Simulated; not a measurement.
# Lattice dynamics of CsBr (Pm-3m), part 3 of 3

Aim: the vibrations of CsBr (Pm-3m), their spectra, and whether the structure is stable.

DFT PBE, scalar-relativistic, plane waves, PAW.

So far. Step 3 (Relaxing to small forces for the phonons): The forces vanish by symmetry and the pressure is 0.004 GPa, within the tolerances set. The cell now holds 42.28 Å³/atom. Step 4 (Modes at Γ): Before it was imposed, the acoustic sum rule was missed by 5.6e-4 eV/Å² and the charge sum rule by 0.0011 e. Small misses are needed for a sound result but don't prove that mesh and cutoff are converged. The lowest optical mode is real, 55.0 cm⁻¹. The relaxed cell has a = 4.389 Å (conventional setting).

The database entry behind the starting cell differs from later determinations by our own check (0.1 to 0.3 % short, probably kX units), so it need not match the best structure at ambient conditions.

## (5) Phonons on a q mesh (continued)

The phonon density of states has structure finer than the step of the table below, so its rows give means over 2.5 cm⁻¹, whole bins alone (the curve runs from 0.5 to 99.5 cm⁻¹). Peaks (cm⁻¹: height): 28.50: 0.105, 50.50: 0.202, 55.50: 0.228, 63.50: 0.125, 68.50: 0.156.

Tetrahedra on a 14×14×14 mesh, mean over bins of 1 cm-1. Interpolated from a 2×2×2 q mesh, rough between the solved points. Table of phonon density of states by wavenumber; means over each step:

wavenumber (cm⁻¹), phonon density of states (1/cm⁻¹/cell) and a bar:
```
      2.5      0.000 
      5.0      0.001 
      7.5      0.002 
     10.0      0.003 
     12.5      0.006 #
     15.0      0.010 ##
     17.5      0.014 ##
     20.0      0.020 ###
     22.5      0.030 #####
     25.0      0.047 ########
     27.5      0.093 ###############
     30.0      0.095 ###############
     32.5      0.074 ############
     35.0      0.067 ###########
     37.5      0.065 ##########
     40.0      0.074 ############
     42.5      0.099 ################
     45.0      0.128 #####################
     47.5      0.171 ###########################
     50.0      0.181 #############################
     52.5      0.175 ############################
     55.0      0.186 ##############################
     57.5      0.090 ###############
     60.0      0.075 ############
     62.5      0.109 ##################
     65.0      0.100 ################
     67.5      0.107 #################
     70.0      0.102 ################
     72.5      0.050 ########
     75.0      0.038 ######
     77.5      0.033 #####
     80.0      0.031 #####
     82.5      0.029 #####
     85.0      0.026 ####
     87.5      0.020 ###
     90.0      0.016 ###
     92.5      0.013 ##
     95.0      0.010 ##
     97.5      0.006 #
```

Phonopy on the run's constants, 13x13x13 mesh, Gaussian sigma 2.0 cm-1. Interpolated from a 2×2×2 q mesh, rough between the solved points. Table of partial phonon density of states by wavenumber; read off at these points; values in 1/cm⁻¹/cell:

```csv
wavenumber (cm⁻¹),Br,Cs
-5.00,5.0e-6,5.0e-6
-2.50,4.5e-5,8.0e-5
0.00,1.1e-4,1.8e-4
2.50,1.4e-4,2.4e-4
5.00,4.6e-4,7.8e-4
7.50,7.4e-4,0.00129
10.00,0.00112,0.00205
12.50,0.00238,0.00444
15.00,0.00354,0.00691
17.50,0.00535,0.0112
20.00,0.00641,0.0152
22.50,0.00781,0.0235
25.00,0.00968,0.0433
27.50,0.0114,0.0720
29.20,0.0115,0.0794
30.00,0.0111,0.0772
32.50,0.00924,0.0672
35.00,0.00823,0.0582
37.50,0.00971,0.0535
40.00,0.0205,0.0596
42.50,0.0415,0.0633
45.00,0.0615,0.0700
47.50,0.0778,0.0786
50.00,0.0817,0.0940
51.50,0.0829,0.101
52.50,0.0848,0.0995
53.80,0.0860,0.0904
55.00,0.0817,0.0771
57.50,0.0618,0.0462
60.00,0.0568,0.0339
62.50,0.0622,0.0350
65.00,0.0720,0.0282
67.50,0.0900,0.0196
68.50,0.0936,0.0163
70.00,0.0847,0.0107
72.50,0.0536,0.00432
75.00,0.0353,0.00309
77.50,0.0295,0.00377
80.00,0.0261,0.00447
82.50,0.0231,0.00484
85.00,0.0197,0.00526
87.50,0.0153,0.00535
90.00,0.0116,0.00493
92.50,0.00904,0.00434
95.00,0.00682,0.00358
97.50,0.00408,0.00227
100.00,0.00141,8.1e-4
102.50,2.1e-4,1.2e-4
105.00,1.0e-5,5.0e-6
107.50,0,0
```

Second derivatives of the energy by pair, one row for each kind of neighbour of each atom listed. Each entry sums the pair over the periodic images of the supercell that the q mesh stands for, and in a polar crystal it holds the long-range dipole part too. Force constants by pair, by row:

```
atom  neighbour  distance (Å)  third of the trace (eV/Å²)  along the pair's line (eV/Å²)
 Cs1     itself             0                       1.037                              –
 Cs1         Br         3.801                     -0.0695                        -0.1487
 Cs1         Cs         4.389                     -0.0805                        -0.5919
 Cs1         Cs         6.207                     -0.0404                        -0.1197
 Br2     itself             0                        1.04                              –
 Br2         Cs         3.801                     -0.0695                        -0.1487
 Br2         Br         4.389                     -0.0895                        -0.4819
 Br2         Br         6.207                     -0.0276                        -0.0828
```

Harmonic thermodynamic functions per atom, from the density of states. Interpolated from a 2×2×2 q mesh, rough between the solved points. Thermodynamic functions, by row:

| T (K) | F_vib (meV/atom) | S (J/mol-atom/K) | C_V (J/mol-atom/K) |
| --- | --- | --- | --- |
| 0 | 9.65 | 0 | 0 |
| 50 | 5.71 | 18.79 | 20.56 |
| 100 | -8.43 | 34.34 | 23.71 |
| 200 | -53.68 | 51.15 | 24.62 |
| 300 | -112.2 | 61.18 | 24.8 |
| 400 | -179.5 | 68.32 | 24.86 |
| 500 | -253.3 | 73.87 | 24.89 |
| 600 | -332.3 | 78.41 | 24.9 |
| 700 | -415.6 | 82.25 | 24.91 |
| 800 | -502.6 | 85.58 | 24.92 |
| 900 | -592.9 | 88.51 | 24.92 |
| 1000 | -686 | 91.14 | 24.93 |

Harmonic mean-square displacement, third of the trace. Interpolated from a 2×2×2 q mesh, rough between the solved points. Mean square displacements, by row:

```csv
T (K),Cs1 U_eq (Å²),Br2 U_eq (Å²)
0,0.00322,0.00395
100,0.01399,0.01307
300,0.04117,0.03787
600,0.08218,0.07548
```

Symmetry leaves 4 wavevectors to solve. The lowest mode among them, the acoustic zeros apart, lies at q = (0, -0.5, -0.5) and is real, 26.1 cm⁻¹.

## (6) Results

| Item | Value |
| --- | --- |
| space group after relaxation (within 0.01 Å) | Pm-3m |
| volume per atom | 42.3 Å³ |
| gap on the k-mesh | 4.25 eV |
| highest optical mode at the zone centre (no LO-TO term) | 55.0 cm⁻¹ |
| top of the zone-centre spectrum with the field | 99.7 cm⁻¹ |
| lowest optical zone-centre mode | 55.0 cm⁻¹ |
| mean high-frequency dielectric constant | 2.93 |
| mean static dielectric constant | 9.62 |
| largest Born charge (third of the trace) | 1.32 e |
| lowest mode on the q mesh (acoustic modes at Γ apart) | 26.1 cm⁻¹ |
| highest frequency on the path or at a solved wavevector | 99.7 cm⁻¹ |
| zero-point energy per atom | 9.65 meV |
| heat capacity at 300 K | 24.8 J/(mol atoms K) |
| vibrational entropy at 300 K | 61.2 J/(mol atoms K) |
| Debye temperature (second moment) | 101 K |
| imaginary modes on the 2×2×2 q mesh | none |

The structure is a minimum as far as tested: no mode is imaginary at the 4 irreducible wavevectors of the 2×2×2 mesh, and the softest away from the acoustic zeros lies at 26 cm⁻¹. Without the field, the optical modes at Γ form one degenerate level at 55 cm⁻¹. With the macroscopic field of the longitudinal modes the top of the zone-centre spectrum lies at 100 cm⁻¹, against 55 cm⁻¹ without it. Lattice motion raises the mean dielectric constant from 2.932 to 9.621. The strongest infrared line is at 55 cm⁻¹. The q mesh stands for a supercell only 8.8 Å across, so branches between the solved wavevectors are rough. Spin-orbit coupling is left out, which can matter for the heavy elements here. These are harmonic frequencies at zero temperature: anharmonic shifts, linewidths and thermal expansion are left out.

Measured cost of this study's runs, whether or not they are used above (PBE, CsBr, 2 atoms, k-mesh 6×6×6, cutoff 420 eV), all on 4 threads of Arm Neoverse V1, shared host:

| run | q-mesh | runs | wall time |
| --- | --- | --- | --- |
| cell relaxation | – | 2 | 1.1 to 2.2 s each |
| DFPT phonons | – | 1 | 7.6 s |
| DFPT phonons | 2×2×2 | 1 | 13 s |

[Logs are printed without paths, hosts, clocks, repeated set-up lines and the standing remarks that a program may print on its own settings, such as how far it seeks lower states.]

[Hosts, paths, dates, database ids (printed as entryN), source tags and the programs' standing remarks are cut or masked in the printed files.]
